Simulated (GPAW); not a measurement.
# NH4Br (P-43m): changed settings of a GW run in GPAW

Aim: change inputs of a GW run on NH4Br (P-43m) and see what moves.

Program: GPAW 26.7.0. Level of theory: LDA and many-body steps on it, plane waves. Results are calculated unless marked as measured.

Report form: the programs' logs are mostly left out.

### Step 1. Set-up

It takes space group P-43m (No. 215, cubic). Conventional cell: a = 4.000 Å, b = 4.000 Å, c = 4.000 Å, α = 90.00°, β = 90.00°, γ = 90.00°. Nearest to H lie 1 N at 1.03 Å. Nearest to Br lie 4 H at 2.44 Å. Nearest to N lie 4 H at 1.03 Å. Farther neighbours and most contacts between anions are not listed.

As a file:

```cif
data_structure
_symmetry_space_group_name_H-M 'P-43m'
_symmetry_Int_Tables_number 215
_cell_length_a 4.0000
_cell_length_b 4.0000
_cell_length_c 4.0000
_cell_angle_alpha 90.000
_cell_angle_beta 90.000
_cell_angle_gamma 90.000
_cell_volume 64.00
loop_
_atom_site_label
_atom_site_type_symbol
_atom_site_symmetry_multiplicity
_atom_site_Wyckoff_symbol
_atom_site_fract_x
_atom_site_fract_y
_atom_site_fract_z
_atom_site_occupancy
H1 H 4 e 0.14800 0.14800 0.14800 1
Br1 Br 1 b 0.50000 0.50000 0.50000 1
N1 N 1 a 0.00000 0.00000 0.00000 1
```

The cell and positions come from the Crystallography Open Database and are kept as given unless a step says otherwise.

### Step 2. Base

This step: GPAW 26.7.0; G0W0 on LDA, plane waves, PAW.

Now the one-shot GW correction: screening in the RPA, then the self-energy of the levels asked for.

The input, run.py:

```python
import json
import numpy as np
from gpaw.mpi import world
from gpaw.response.g0w0 import G0W0

gw = G0W0('full.gpw',
    filename='gw',
    kpts=[0, 7],
    bands=(6, 10),
    ecut=60,
    nbands=67,
    integrate_gamma='WS',
    ppa=True)
gw.calculate()
res = {mode: {k: v for k, v in r.items() if k != 'sigma_eskwn'}
       for mode, r in gw.all_results.items()}

if world.rank == 0:
    with open('result.json', 'w') as f:
        json.dump(res, f, default=lambda x: x.tolist())
```

The run is started by

```bash
mpirun -n 4 gpaw python run.py
```

Elapsed: 20 s, on 4 MPI ranks of Arm Neoverse V1, shared host; peak memory 1.1 GiB; 78 s of CPU time.

This step gave:

- G0W0 gap on the points computed: 6.171 eV
- least direct G0W0 gap on the computed points: 6.241 eV
- Z at the valence top: 0.8213
- Z at the conduction bottom: 0.8535
- starting gap on the mesh: 3.937 eV
- k of the valence top: 0.5, 0.5, 0
- k of the conduction bottom: 0, 0, 0

The gap on the mesh goes from 3.94 eV to 6.17 eV, a correction of +2.23 eV.

### Step 3. Fewer bands

run.py: that of step 2 with these lines changed.

```diff
@@ -9,4 +9,4 @@
     bands=(6, 10),
-    ecut=60,
-    nbands=67,
+    ecut=80,
+    nbands=12,
     integrate_gamma='WS',
```

The run is started by

```bash
mpirun -n 4 gpaw python run.py
```

It took 9.2 s on 4 MPI ranks; peak memory 1.3 GiB.

Numbers from this step:

```yaml
g0w0_gap_on_the_points_computed: 7.330 eV
least_direct_g0w0_gap_on_the_computed_points: 7.398 eV
z_at_the_valence_top: 0.8364
z_at_the_conduction_bottom: 0.8734
starting_gap_on_the_mesh: 3.937 eV
k_of_the_valence_top: 0.5, 0.5, 0
k_of_the_conduction_bottom: 0, 0, 0
```

### Step 4. Correction for sheets without truncation

run.py: that of step 3 with these lines changed.

```diff
@@ -10,5 +10,6 @@
     ecut=80,
-    nbands=12,
-    integrate_gamma='WS',
-    ppa=True)
+    nbands=103,
+    integrate_gamma='sphere',
+    ppa=True,
+    q0_correction=True)
 gw.calculate()
```

The run is started by

```bash
mpirun -n 4 gpaw python run.py
```

Run time: 12 s. Hardware: 4 MPI ranks; peak memory 0.56 GiB.

The run stopped with an error after 12 s.

The fault put into this input: correction for sheets without truncation.

### Step 5. The runs together

Times are wall times on 4 MPI ranks of Arm Neoverse V1, shared host, good to a factor of about two.

```
        run   mesh  bands  screening cutoff (eV)  DFT gap (eV)  gap on the mesh (eV)  direct (eV)   time
       base  4×4×4     67                     60         3.937                 6.171        6.241   20 s
fewer bands  4×4×4     12                     80         3.937                 7.330        7.398  9.2 s
```

### Step 6. Results

| Quantity | Value |
| --- | --- |
| base | 6.171 eV |
| fewer bands | 7.330 eV |
| known limits | not at the basis limit; no spin-orbit coupling; coarse k mesh |

Fewer bands: +1.159 eV against base (keys changed: ecut_chi and nbands; the shift is their joint effect). Bands and cutoff are finite, so the gap is not at the basis limit. The miss can reach some tenths of an eV and take either sign; the mesh is an error of its own. These stock PAW sets were not made for GW; the filled d or f shell of Br lies in the frozen core, which bears on start and correction. In the G0W0 runs levels were corrected at 2 k points alone, so a gap called «on the mesh» is the least over those, and an edge elsewhere would be missed. The 4×4×4 mesh is coarse for this cell, which bears on the long-range parts of exchange and screening. The many-body steps are scalar-relativistic: spin-orbit coupling is not in them.

[Paths, hosts, dates, memory and timing lines, banners, echoed tables and standing remarks are left out of the program output.]

[Logs are printed without paths, hosts, clocks, repeated set-up lines and the standing remarks that a program may print on its own settings, such as how far it seeks lower states.]

[Runs of the session that timed out or met a known fault of the program may be left out.]

[Hosts, paths, dates, database ids (printed as entryN), source tags and the programs' standing remarks are cut or masked in the printed files.]
